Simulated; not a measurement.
# H_O in K2MoO4 (C2/m), charge −1

Wanted: the geometry of H_O at charge −1 in K2MoO4 (C2/m), and the states that it brings. We take a cell of 56 host atoms with 1 O taken out and 1 H put in.

Main program and level: unnamed code; plane-wave PAW DFT, PBEsol; relaxation and single points of a defect supercell at fixed charge in a uniform background.

## (1) Starting point

The cell holds 56 atoms: 16 K, 8 Mo, 31 O and 1 H. Its edges and angles: a = 9.638 Å, b = 11.282 Å, c = 13.703 Å, α = 44.1°, β = 91.4°, γ = 81.4°. It derives from K2MoO4 (space group C2/m). Nearest the centre at fractional (0.347, 0.728, 0.414): H29 at 0.00 Å, Mo23 at 1.77 Å, K9 at 2.75 Å, K1 at 2.76 Å, O55 at 2.87 Å, K5 at 2.87 Å, O36 at 2.89 Å, O43 at 2.90 Å. The cell carries charge −1.

The host's dielectric constants go in as inputs: (2.71, 2.75, 2.72) for the electrons alone, principal values (5.40, 6.49, 13.84) with the ions, from a response run on this crystal (DFPT, PBEsol) at that run's own cell.

The cell's shortest repeat is 9.6 Å.

## (2) Geometry, PBEsol

Each atom starts 0.05 Å or so off its site in a random direction. Forces are taken at one point at (¼, ¼, ¼). The cell holds 1 electron more than the neutral one, with a uniform background that keeps it neutral on the whole.

A first try with fixed occupations did not converge (60 cycles in all, 46 s). This run has a Fermi–Dirac width of 0.01 eV.

The input, qm1.relax_smeared/input.yaml:

```yaml
crystal:
  lattice:
    - [-3.24276049, 6.0559037, 6.76040207]
    - [9.04886798, 0.0, 6.73828767]
    - [12.29162847, 6.0559037, -0.0221144]
  atoms:
    - { symbol: K, position: [0.13761593, 0.62723073, 0.36238407] }
    - { symbol: K, position: [0.13761593, 0.62723073, 0.86238407] }
    - { symbol: K, position: [0.63761593, 0.12723073, 0.36238407] }
    - { symbol: K, position: [0.63761593, 0.12723073, 0.86238407] }
    - { symbol: K, position: [0.36238407, 0.87276927, 0.13761593] }
    - { symbol: K, position: [0.36238407, 0.87276927, 0.63761593] }
    - { symbol: K, position: [0.86238407, 0.37276927, 0.13761593] }
    - { symbol: K, position: [0.86238407, 0.37276927, 0.63761593] }
    - { symbol: K, position: [0.20372179, 0.04731594, 0.29627821] }
    - { symbol: K, position: [0.20372179, 0.04731594, 0.79627821] }
    - { symbol: K, position: [0.70372179, 0.54731594, 0.29627821] }
    - { symbol: K, position: [0.70372179, 0.54731594, 0.79627821] }
    - { symbol: K, position: [0.29627821, 0.45268406, 0.20372179] }
    - { symbol: K, position: [0.29627821, 0.45268406, 0.70372179] }
    - { symbol: K, position: [0.79627821, 0.95268406, 0.20372179] }
    - { symbol: K, position: [0.79627821, 0.95268406, 0.70372179] }
    - { symbol: Mo, position: [0.47504714, 0.29941831, 0.02495286] }
    - { symbol: Mo, position: [0.47504714, 0.29941831, 0.52495286] }
    - { symbol: Mo, position: [0.97504714, 0.79941831, 0.02495286] }
    - { symbol: Mo, position: [0.97504714, 0.79941831, 0.52495286] }
    - { symbol: Mo, position: [0.02495286, 0.20058169, 0.47504714] }
    - { symbol: Mo, position: [0.02495286, 0.20058169, 0.97504714] }
    - { symbol: Mo, position: [0.52495286, 0.70058169, 0.47504714] }
    - { symbol: Mo, position: [0.52495286, 0.70058169, 0.97504714] }
    - { symbol: O, position: [0.41436176, 0.51096924, 0.34694589] }
    - { symbol: O, position: [0.41436176, 0.51096924, 0.84694589] }
    - { symbol: O, position: [0.91436176, 0.01096924, 0.34694589] }
    - { symbol: O, position: [0.91436176, 0.01096924, 0.84694589] }
    - { symbol: H, position: [0.34694589, 0.72772311, 0.41436176] }
    - { symbol: O, position: [0.34694589, 0.72772311, 0.91436176] }
    - { symbol: O, position: [0.84694589, 0.22772311, 0.41436176] }
    - { symbol: O, position: [0.84694589, 0.22772311, 0.91436176] }
    - { symbol: O, position: [0.08563824, 0.98903076, 0.15305411] }
    - { symbol: O, position: [0.08563824, 0.98903076, 0.65305411] }
    - { symbol: O, position: [0.58563824, 0.48903076, 0.15305411] }
    - { symbol: O, position: [0.58563824, 0.48903076, 0.65305411] }
    - { symbol: O, position: [0.15305411, 0.77227689, 0.08563824] }
    - { symbol: O, position: [0.15305411, 0.77227689, 0.58563824] }
    - { symbol: O, position: [0.65305411, 0.27227689, 0.08563824] }
    - { symbol: O, position: [0.65305411, 0.27227689, 0.58563824] }
    - { symbol: O, position: [0.13656592, 0.22467252, 0.36343408] }
    - { symbol: O, position: [0.13656592, 0.22467252, 0.86343408] }
    - { symbol: O, position: [0.63656592, 0.72467252, 0.36343408] }
    - { symbol: O, position: [0.63656592, 0.72467252, 0.86343408] }
    - { symbol: O, position: [0.36343408, 0.27532748, 0.13656592] }
    - { symbol: O, position: [0.36343408, 0.27532748, 0.63656592] }
    - { symbol: O, position: [0.86343408, 0.77532748, 0.13656592] }
    - { symbol: O, position: [0.86343408, 0.77532748, 0.63656592] }
    - { symbol: O, position: [0.47534799, 0.14239928, 0.02465201] }
    - { symbol: O, position: [0.47534799, 0.14239928, 0.52465201] }
    - { symbol: O, position: [0.97534799, 0.64239928, 0.02465201] }
    - { symbol: O, position: [0.97534799, 0.64239928, 0.52465201] }
    - { symbol: O, position: [0.02465201, 0.35760072, 0.47534799] }
    - { symbol: O, position: [0.02465201, 0.35760072, 0.97534799] }
    - { symbol: O, position: [0.52465201, 0.85760072, 0.47534799] }
    - { symbol: O, position: [0.52465201, 0.85760072, 0.97534799] }
  host:
    repeats: [1, 1, 1]
    atoms:
      - { symbol: K, position: [0.13761593, 0.62723073, 0.36238407] }
      - { symbol: K, position: [0.13761593, 0.62723073, 0.86238407] }
      # ... 54 more atoms of the perfect host
total_charge: -1
basis:
  ecutwfc: 420
  xc_grid: 2
hamiltonian:
  xc: pbesol
kpoints:
  mp_grid: { grid: [1, 1, 1], shift: [0.25, 0.25, 0.25] }
scf:
  occupations: { method: fermi_dirac, width: 0.01 }
  max_iter: 60
output:
  forces: true
  charged_corrections:
    epsilon: [2.71, 2.75, 2.72]
    static_epsilon: [[6.43, 0.0, -0.24], [0.0, 13.84, 0.0], [-0.24, 0.0, 5.46]]
    defect_position: [0.346946, 0.727723, 0.414362]
relax:
  f_tol: 0.02
  max_steps: 80
  random_displacement: { amplitude: 0.05, seed: 4030 }
checkpoint:
  write: "../qm1.relax_smeared.run"
  compress: false
  write_wavefunctions: true
  write_every: 100000
```

Started as:

```console
> dft run input.yaml --threads 4 --pin off --max-ram 7536MiB --backend cpu --events-out ev --progress --plain --runs-dir out
```

Numbers of over 12 decimals in the logs are rounded to 6 here.

The log of the run:

```text
[... repeated set-up lines and file paths are left out, and long positions are rounded to six places ...]
Engine: dft, aarch64-unknown-linux-gnu
Pseudopotentials: kind: paw
Pseudopotential: K, paw, valence charge 9, recommended cutoff 420 eV (normal), K.paw
Pseudopotential: Mo, paw, valence charge 14, recommended cutoff 420 eV (normal), Mo.paw
Pseudopotential: O, paw, valence charge 6, recommended cutoff 420 eV (normal), O.paw
Pseudopotential: H, paw, valence charge 1, recommended cutoff 420 eV (normal), H.paw
Functional definition: PBEsol
  exchange = pbesol_x
  correlation = pbesol_c
Crystal: 56 atoms, lattice volume = 1005.578 Å³
Basis set: ecut = 420 eV, 19613 PW (Γ), exchange–correlation on 144×160×192 points (8 copies of the dense FFT grid, shifted against one another)
Bands: 278, of which v1, the nominal top of the filled ones, is band 222 counted from 1 (221 counted from 0)
Symmetry: 1 space group operations
k-points: 1
Non-local potential: K, projectors of the file, l = 0: 3, l = 1: 2, l = 2: 2
Non-local potential: Mo, projectors of the file, l = 0: 3, l = 1: 2, l = 2: 2, l = 3: 1
Non-local potential: O, projectors of the file, l = 0: 2, l = 1: 2, l = 2: 1
Non-local potential: H, projectors of the file, l = 0: 2, l = 1: 1
PAW form: soft (Blöchl's): semilocal exchange-correlation on the pseudo side does not see the compensation charge
PAW frozen core: K, regenerated for the run's functional, and the local potential with it (the file was generated under x = pbe(κ = 0.804, μ = 0.219515), c = pbe(β = 0.066725))
PAW frozen core: Mo, regenerated for the run's functional, and the local potential with it (the file was generated under x = pbe(κ = 0.804, μ = 0.219515), c = pbe(β = 0.066725))
PAW frozen core: O, regenerated for the run's functional, and the local potential with it (the file was generated under x = pbe(κ = 0.804, μ = 0.219515), c = pbe(β = 0.066725))
PAW one-centre angular grid: K, 110 points (default); XC on 64 Gauss nodes
PAW one-centre angular grid: Mo, 590 points (default); XC on 64 Gauss nodes
PAW one-centre angular grid: O, 110 points (default); XC on 64 Gauss nodes
PAW one-centre angular grid: H, 110 points (default); XC on 64 Gauss nodes
Initial density: superposition of atomic densities (neutral atoms scaled as one to the charged cell's electrons: chi_scale 0, normalization atom), corrected by the library's trained network
Initial wavefunctions: pseudopotential atomic-orbital guess
Functional: x = pbesol(κ = 0.804, μ = 0.123457), c = pbesol(β = 0.046)
SCF iter   1: F=—  HF=-80866.499593 eV  |F-HF|=—  |Δ(HF+E_count)|=         —  Δρ=2.21e-2  dr2=8.57e0  ethr=1.77e-3  ⟨swp⟩=6.0  Hψ=1118  notcnv=0
preconditioner: auto → Resta (q_TF=auto, 2.381 Å⁻¹)  ε∞=3.9  [insulator: Δε(μ)=0.206 eV  Ē_g=12.772 eV  σ=0.010 eV  W_gap=1.00  n_scr=232 (ndim 8)  ℏωp=21.8 eV  f_vac=0.108  D(μ)=0.01/eV (n_scr^D=0)  ε∞_Penn≈3.9]
SCF iter   2: F=—  HF=-80865.587213 eV  |F-HF|=—  |Δ(HF+E_count)|=   9.12e-1  Δρ=2.56e-2  dr2=1.56e1  ethr=1.77e-3  ⟨swp⟩=3.0  Hψ=530  notcnv=0  defer=40
SCF iter   3: F=—  HF=-80865.026637 eV  |F-HF|=—  |Δ(HF+E_count)|=   5.61e-1  Δρ=1.31e-2  dr2=3.41e0  ethr=1.77e-3  ⟨swp⟩=2.0  Hψ=528  notcnv=0  defer=39
SCF iter   4: F=—  HF=-80864.903895 eV  |F-HF|=—  |Δ(HF+E_count)|=   1.23e-1  Δρ=1.21e-2  dr2=2.31e0  ethr=7.67e-4  ⟨swp⟩=3.0  Hψ=341  notcnv=0  defer=39
SCF iter   5: F=—  HF=-80864.879761 eV  |F-HF|=—  |Δ(HF+E_count)|=   2.41e-2  Δρ=1.72e-2  dr2=9.42e0  ethr=5.20e-4  ⟨swp⟩=2.0  Hψ=327  notcnv=0  defer=40  recentre
SCF iter   6: F=—  HF=-80864.801063 eV  |F-HF|=—  |Δ(HF+E_count)|=   7.87e-2  Δρ=1.04e-2  dr2=1.88e0  ethr=5.20e-4  ⟨swp⟩=2.0  Hψ=255  notcnv=0  defer=40
SCF iter   7: F=—  HF=-80864.677321 eV  |F-HF|=—  |Δ(HF+E_count)|=   1.24e-1  Δρ=3.05e-3  dr2=1.53e-1  ethr=4.24e-4  ⟨swp⟩=1.0  Hψ=320  notcnv=0  defer=40
SCF iter   8: F=—  HF=-80864.674116 eV  |F-HF|=—  |Δ(HF+E_count)|=   3.21e-3  Δρ=2.52e-3  dr2=5.76e-2  ethr=3.44e-5  ⟨swp⟩=2.0  Hψ=252  notcnv=0  defer=40
SCF iter   9: F=—  HF=-80864.674328 eV  |F-HF|=—  |Δ(HF+E_count)|=   2.12e-4  Δρ=3.11e-3  dr2=7.87e-2  ethr=1.30e-5  ⟨swp⟩=2.0  Hψ=469  notcnv=0  defer=40
SCF iter  10: F=—  HF=-80864.671731 eV  |F-HF|=—  |Δ(HF+E_count)|=   2.60e-3  Δρ=1.75e-3  dr2=4.32e-2  ethr=1.30e-5  ⟨swp⟩=1.0  Hψ=238  notcnv=0  defer=40
SCF iter  11: F=—  HF=-80864.675356 eV  |F-HF|=—  |Δ(HF+E_count)|=   3.63e-3  Δρ=3.13e-3  dr2=2.97e-1  ethr=9.73e-6  ⟨swp⟩=2.0  Hψ=255  notcnv=0  defer=40  recentre
SCF iter  12: F=—  HF=-80864.671028 eV  |F-HF|=—  |Δ(HF+E_count)|=   4.33e-3  Δρ=1.71e-3  dr2=5.38e-2  ethr=9.73e-6  ⟨swp⟩=2.0  Hψ=255  notcnv=0  defer=40
SCF iter  13: F=—  HF=-80864.670146 eV  |F-HF|=—  |Δ(HF+E_count)|=   8.81e-4  Δρ=8.40e-4  dr2=2.45e-2  ethr=9.73e-6  ⟨swp⟩=2.0  Hψ=239  notcnv=0  defer=40
SCF iter  14: F=—  HF=-80864.670134 eV  |F-HF|=—  |Δ(HF+E_count)|=   1.22e-5  Δρ=8.79e-4  dr2=1.10e-2  ethr=5.53e-6  ⟨swp⟩=1.0  Hψ=238  notcnv=0  defer=40
SCF iter  15: F=—  HF=-80864.669946 eV  |F-HF|=—  |Δ(HF+E_count)|=   1.88e-4  Δρ=3.45e-4  dr2=3.50e-3  ethr=2.47e-6  ⟨swp⟩=1.0  Hψ=238  notcnv=0  defer=40
SCF iter  16: F=—  HF=-80864.670133 eV  |F-HF|=—  |Δ(HF+E_count)|=   1.86e-4  Δρ=1.89e-4  dr2=1.12e-3  ethr=7.88e-7  ⟨swp⟩=1.0  Hψ=278  notcnv=0  defer=40
SCF iter  17: F=—  HF=-80864.670119 eV  |F-HF|=—  |Δ(HF+E_count)|=   1.43e-5  Δρ=1.17e-4  dr2=2.46e-4  ethr=2.52e-7  ⟨swp⟩=1.0  Hψ=238  notcnv=0  defer=40
SCF iter  18: F=—  HF=-80864.670116 eV  |F-HF|=—  |Δ(HF+E_count)|=   2.68e-6  Δρ=1.26e-4  dr2=3.01e-4  ethr=5.54e-8  ⟨swp⟩=2.0  Hψ=239  notcnv=0  defer=40
SCF iter  19: F=—  HF=-80864.670110 eV  |F-HF|=—  |Δ(HF+E_count)|=   6.20e-6  Δρ=7.25e-5  dr2=1.22e-4  ethr=5.54e-8  ⟨swp⟩=1.0  Hψ=238  notcnv=0  defer=40
SCF iter  20: F=—  HF=-80864.670106 eV  |F-HF|=—  |Δ(HF+E_count)|=   3.76e-6  Δρ=4.05e-5  dr2=2.55e-5  ethr=2.75e-8  ⟨swp⟩=1.0  Hψ=238  notcnv=0  defer=40
SCF iter  21: F=-80864.670096 eV  HF=-80864.670104 eV  |F-HF|=7.77e-6  |Δ(HF+E_count)|=   1.75e-6  Δρ=2.58e-5  dr2=9.47e-6  ethr=2.25e-9  ⟨swp⟩=2.0  Hψ=796  notcnv=0
SCF 1 converged in 21 iterations: F = -80864.670096 eV  dr2 = 9.47e-6
  greatest PAW one-centre occupation: 0.999 electrons in one spin orbital (limit 2), on the Mo atom at site 17 (counted from 0), in its partial waves of l = 0
relax step   1: F+E_penalty+E_count = -80864.67009650 eV  Δ(F+E_penalty+E_count) = +0.000e0 eV  max|allowed force component| = 4.684e0 eV/Å  Δτ_max = 0.0000 Å  (21 SCF iters, dr2 threshold 1.00e-5 eV, accepted)
[... the SCF cycles and remarks between the steps are left out from here to the last step ...]
relax step   2: F+E_penalty+E_count = -80865.59104640 eV  Δ(F+E_penalty+E_count) = -9.209e-1 eV  max|allowed force component| = 1.006e0 eV/Å  Δτ_max = 0.1921 Å  (14 SCF iters, dr2 threshold 1.00e-4 eV, accepted)
relax step   3: F+E_penalty+E_count = -80865.88500142 eV  Δ(F+E_penalty+E_count) = -2.940e-1 eV  max|allowed force component| = 4.852e-1 eV/Å  Δτ_max = 0.1282 Å  (11 SCF iters, dr2 threshold 6.33e-5 eV, accepted)
relax step   4: F+E_penalty+E_count = -80866.03281732 eV  Δ(F+E_penalty+E_count) = -1.478e-1 eV  max|allowed force component| = 3.159e-1 eV/Å  Δτ_max = 0.1950 Å  (15 SCF iters, dr2 threshold 1.47e-5 eV, accepted)
relax step   5: F+E_penalty+E_count = -80866.14550476 eV  Δ(F+E_penalty+E_count) = -1.127e-1 eV  max|allowed force component| = 2.543e-1 eV/Å  Δτ_max = 0.1963 Å  (11 SCF iters, dr2 threshold 2.32e-5 eV, accepted)
relax step   6: F+E_penalty+E_count = -80866.22017990 eV  Δ(F+E_penalty+E_count) = -7.468e-2 eV  max|allowed force component| = 3.519e-1 eV/Å  Δτ_max = 0.1918 Å  (8 SCF iters, dr2 threshold 2.74e-5 eV, accepted)
relax step   7: F+E_penalty+E_count = -80866.24361545 eV  Δ(F+E_penalty+E_count) = -2.344e-2 eV  max|allowed force component| = 1.524e-1 eV/Å  Δτ_max = 0.0889 Å  (6 SCF iters, dr2 threshold 8.03e-5 eV, accepted)
relax step   8: F+E_penalty+E_count = -80866.25137478 eV  Δ(F+E_penalty+E_count) = -7.759e-3 eV  max|allowed force component| = 1.104e-1 eV/Å  Δτ_max = 0.0731 Å  (8 SCF iters, dr2 threshold 4.36e-6 eV, accepted)
relax step   9: F+E_penalty+E_count = -80866.25355185 eV  Δ(F+E_penalty+E_count) = -2.177e-3 eV  max|allowed force component| = 7.585e-2 eV/Å  Δτ_max = 0.0352 Å  (7 SCF iters, dr2 threshold 2.29e-6 eV, accepted)
relax step  10: F+E_penalty+E_count = -80866.25465643 eV  Δ(F+E_penalty+E_count) = -1.105e-3 eV  max|allowed force component| = 2.002e-2 eV/Å  Δτ_max = 0.0087 Å  (6 SCF iters, dr2 threshold 2.71e-6 eV, accepted)
relax step  11: F+E_penalty+E_count = -80866.25479345 eV  Δ(F+E_penalty+E_count) = -1.370e-4 eV  max|allowed force component| = 2.786e-2 eV/Å  Δτ_max = 0.0285 Å  (8 SCF iters, accepted)
SCF iter   1: F=—  HF=-80866.255296 eV  |F-HF|=—  |Δ(HF+E_count)|=         —  Δρ=4.29e-4  dr2=1.21e-3  ethr=2.29e-6  ⟨swp⟩=5.0  Hψ=692  notcnv=0  defer=40
SCF iter   2: F=—  HF=-80866.255091 eV  |F-HF|=—  |Δ(HF+E_count)|=   2.04e-4  Δρ=2.25e-4  dr2=2.86e-4  ethr=2.73e-7  ⟨swp⟩=2.0  Hψ=345  notcnv=0  defer=40
SCF iter   3: F=—  HF=-80866.255079 eV  |F-HF|=—  |Δ(HF+E_count)|=   1.23e-5  Δρ=1.53e-4  dr2=2.43e-4  ethr=6.44e-8  ⟨swp⟩=2.0  Hψ=435  notcnv=0  defer=40
SCF iter   4: F=—  HF=-80866.255046 eV  |F-HF|=—  |Δ(HF+E_count)|=   3.34e-5  Δρ=2.88e-5  dr2=7.20e-6  ethr=5.47e-8  ⟨swp⟩=2.0  Hψ=406  notcnv=0  defer=40
SCF iter   5: F=—  HF=-80866.255278 eV  |F-HF|=—  |Δ(HF+E_count)|=   2.32e-4  Δρ=1.36e-5  dr2=2.16e-6  ethr=1.62e-9  ⟨swp⟩=2.0  Hψ=384  notcnv=0  defer=40
SCF iter   6: F=—  HF=-80866.255278 eV  |F-HF|=—  |Δ(HF+E_count)|=   3.58e-8  Δρ=6.76e-6  dr2=4.75e-7  ethr=4.87e-10  ⟨swp⟩=2.0  Hψ=384  notcnv=0  defer=40
SCF iter   7: F=-80866.255278 eV  HF=-80866.255278 eV  |F-HF|=8.85e-9  |Δ(HF+E_count)|=   1.33e-7  Δρ=2.68e-6  dr2=7.94e-8  ethr=2.25e-11  ⟨swp⟩=2.0  Hψ=887  notcnv=0
SCF 12 converged in 7 iterations: F = -80866.255278 eV  dr2 = 7.94e-8
relax step  12: F+E_penalty+E_count = -80866.25527786 eV  Δ(F+E_penalty+E_count) = -4.844e-4 eV  max|allowed force component| = 1.645e-2 eV/Å  Δτ_max = 0.0088 Å  (7 SCF iters, accepted)
NSCF: frozen V_eff on 1 k-points
the band table was solved once a step of the walk had ended and its energy, with any forces and stress, was formed, with the checks that follow a solve (1075 applications of the Hamiltonian). They found nothing against the state; [...]
SCF converged after 7 iterations
Free energy (F): -80866.255278 eV
Harris-Foulkes:  -80866.255278 eV  (|F-HF|=8.85e-9)
Internal energy: -80866.255278 eV  (E = F + TS)
E sigma→0 (E₀):  -80866.255278 eV
Entropy (-TS):   -0.000000 eV (-0.000 meV/atom)
Fermi energy:    7.594662 eV
--- Per-component energies (eV) ---
  E_band       = -4228.565218
  E_kinetic    = 12994.996042
  E_local      = -35974.549211  (includes V_loc(G=0)·N_el)
  E_nonlocal   = 2860.350157
  E_hartree    = 12979.278797
  E_xc         = -5855.562038
  E_vxc        = -7344.961555  (∫ρ·V_xc dr)
  E_paw        = -42049.250185  (= ΣΔE_a)
  E_vpaw       = -2723.036503  (= ΣTr[D̂ρ^β])
  E_aug_tail   = 0.074901  (compensation charges beyond the density's cutoff)
  E_ewald      = -25826.088223
  E_core_change = 4.494482  (= ΣΔE_core)
  E_smearing   = -0.000000  (= −TS)
  E_closure    = -0.000000  (closes the sum)
  E_deformation_potential = -13.003321  (in the stress; not in F)
  Σ components = -80866.255278   (vs F -80866.255278, Δ=0.00e0)
--- Forces (eV/Å), atoms counted from 1 ---
  atom   1  K     -0.00078704    -0.00181553    -0.00102466
  atom   2  K      0.00093531     0.00197751     0.00133673
  [... 2 atoms left out ...]
  atom   5  K     -0.00125187    -0.00315698    -0.00048706
  [... 3 atoms left out ...]
  atom   9  K     -0.00230651    -0.00223608     0.00089055
  [... 4 atoms left out ...]
  atom  14  K      0.00002544     0.00090905     0.00273363
  [... 8 atoms left out ...]
  atom  23  Mo     0.00887157    -0.00504138     0.00594975
  [... 5 atoms left out ...]
  atom  29  H      0.00597188    -0.00194032    -0.00178215
  [... 3 atoms left out ...]
  atom  33  O     -0.00073916    -0.00347053    -0.00010134
  [... 2 atoms left out ...]
  atom  36  O     -0.00383301    -0.00485650     0.00161169
  [... 6 atoms left out ...]
  atom  43  O      0.00805358     0.00544035    -0.00485923
  [... 11 atoms left out ...]
  atom  55  O     -0.01645321     0.00455384    -0.00354663
  [... 1 atom left out ...]
  max |Σ_I F_I| component: 1.41e-4 eV/Å
--- Charged-cell corrections in eV (Makov–Payne, q = -1.000 e, ε = [[6.430, 0.000, -0.240], [0.000, 13.840, 0.000], [-0.240, 0.000, 5.460]]) ---
  F (periodic)     = -80866.255278  (uncorrected; the corrections below are reported, never added to it)
  E_corr1          = +0.250368  (monopole, q²α_M/2ε̄L, of the cell on which ε is isotropic)
  F Makov-Payne    = -80866.004910  (F + E_corr1; no measured alignment; for a localised charge, not one spread in a band: unchecked)
  no potential alignment in this run, which stands beside a crystal: run the host's input off dft write-host-input, and read the two finished runs by dft place-levels (neither reads a slab, a wire or a sheet, whose cell leaves a vacuum)
--- Band table (eV) ---
  k-point 0: bands = ["-56.8639", "-56.8359", "-56.8243", "-56.7606", [... 270 left out ...] "11.8632", "11.9119", "11.9353", "11.9554"]
--- Relaxed structure (12 steps of the walk, 12 accepted, 0 SCFs on fresh bases) ---
  F+E_penalty+E_count = -80866.25527786 eV   max|allowed force component| = 1.645e-2 eV/Å
  atoms:
    - { symbol: K, position: [0.138169, 0.625233, 0.361163] }
    - { symbol: K, position: [0.134408, 0.625194, 0.861661] }
    [... 2 atoms left out ...]
    - { symbol: K, position: [0.378725, 0.870700, 0.137499] }
    [... 3 atoms left out ...]
    - { symbol: K, position: [0.211921, 0.043299, 0.305440] }
    [... 4 atoms left out ...]
    - { symbol: K, position: [0.317415, 0.455409, 0.705158] }
    [... 8 atoms left out ...]
    - { symbol: Mo, position: [0.538003, 0.714782, 0.467509] }
    [... 5 atoms left out ...]
    - { symbol: H, position: [0.382359, 0.834993, 0.334269] }
    [... 3 atoms left out ...]
    - { symbol: O, position: [0.095375, 0.978053, 0.162909] }
    [... 2 atoms left out ...]
    - { symbol: O, position: [0.599094, 0.494966, 0.651630] }
    [... 6 atoms left out ...]
    - { symbol: O, position: [0.624022, 0.715865, 0.350562] }
    [... 11 atoms left out ...]
    - { symbol: O, position: [0.482765, 0.866525, 0.477363] }
    [... 1 atom left out ...]
```

Elapsed: 3 min, on 4 threads of Arm Neoverse V2, shared host; peak memory 1.9 GiB; 12 min of CPU time.

Relaxation path:

| step | energy less that of the first step (eV) | largest force component (eV/Å) |
| --- | --- | --- |
| 1 | 0.0000 | 4.6841 |
| 2 | -0.9209 | 1.0065 |
| 3 | -1.2149 | 0.4852 |
| 4 | -1.3627 | 0.3159 |
| 5 | -1.4754 | 0.2543 |
| 6 | -1.5501 | 0.3519 |
| 7 | -1.5735 | 0.1524 |
| 8 | -1.5813 | 0.1104 |
| 9 | -1.5835 | 0.0758 |
| 10 | -1.5846 | 0.0200 |
| 11 | -1.5847 | 0.0279 |
| 12 | -1.5852 | 0.0165 |

The atoms that moved most (Å, from the sites as typed, ahead of the random displacement, the mean shift of all atoms taken out):

| atom | dx | dy | dz | length |
| --- | --- | --- | --- | --- |
| H29 | -0.125 | -0.271 | 0.962 | 1.008 |
| O55 | 0.245 | -0.242 | -0.225 | 0.411 |
| O43 | -0.194 | -0.154 | -0.145 | 0.287 |
| K3 | -0.057 | -0.002 | -0.204 | 0.212 |
| K14 | -0.023 | 0.137 | 0.160 | 0.211 |
| Mo23 | -0.003 | 0.033 | 0.183 | 0.186 |
| K5 | -0.070 | 0.098 | 0.095 | 0.153 |
| O36 | -0.004 | 0.073 | 0.129 | 0.149 |

The largest force component ends at 0.0165 eV/Å, within the tolerance of 0.02 eV/Å. The energy fell by 1.59 eV, counted from the randomly displaced start.

Neighbours of H29 at the end:

| atom | distance (Å) |
| --- | --- |
| Mo23 | 1.766 |
| K9 | 2.421 |
| K5 | 2.421 |
| O43 | 2.427 |
| O55 | 2.432 |
| O33 | 2.943 |
| O36 | 3.342 |
| O49 | 3.379 |
| K1 | 3.424 |

(Part 1 of 2 ends here.)

[Logs are printed without paths, hosts, clocks, repeated set-up lines and the standing remarks that a program may print on its own settings, such as how far it seeks lower states.]

[Hosts, paths, dates, database ids (printed as entryN), source tags and the programs' standing remarks are cut or masked in the printed files.]

[A defect's name tells the site on which it was built; relaxed atoms can leave that site.]

[For some hosts the program warned that the k-mesh of the response run may be too coarse for force constants and the static dielectric constant; such warnings are not shown here.]
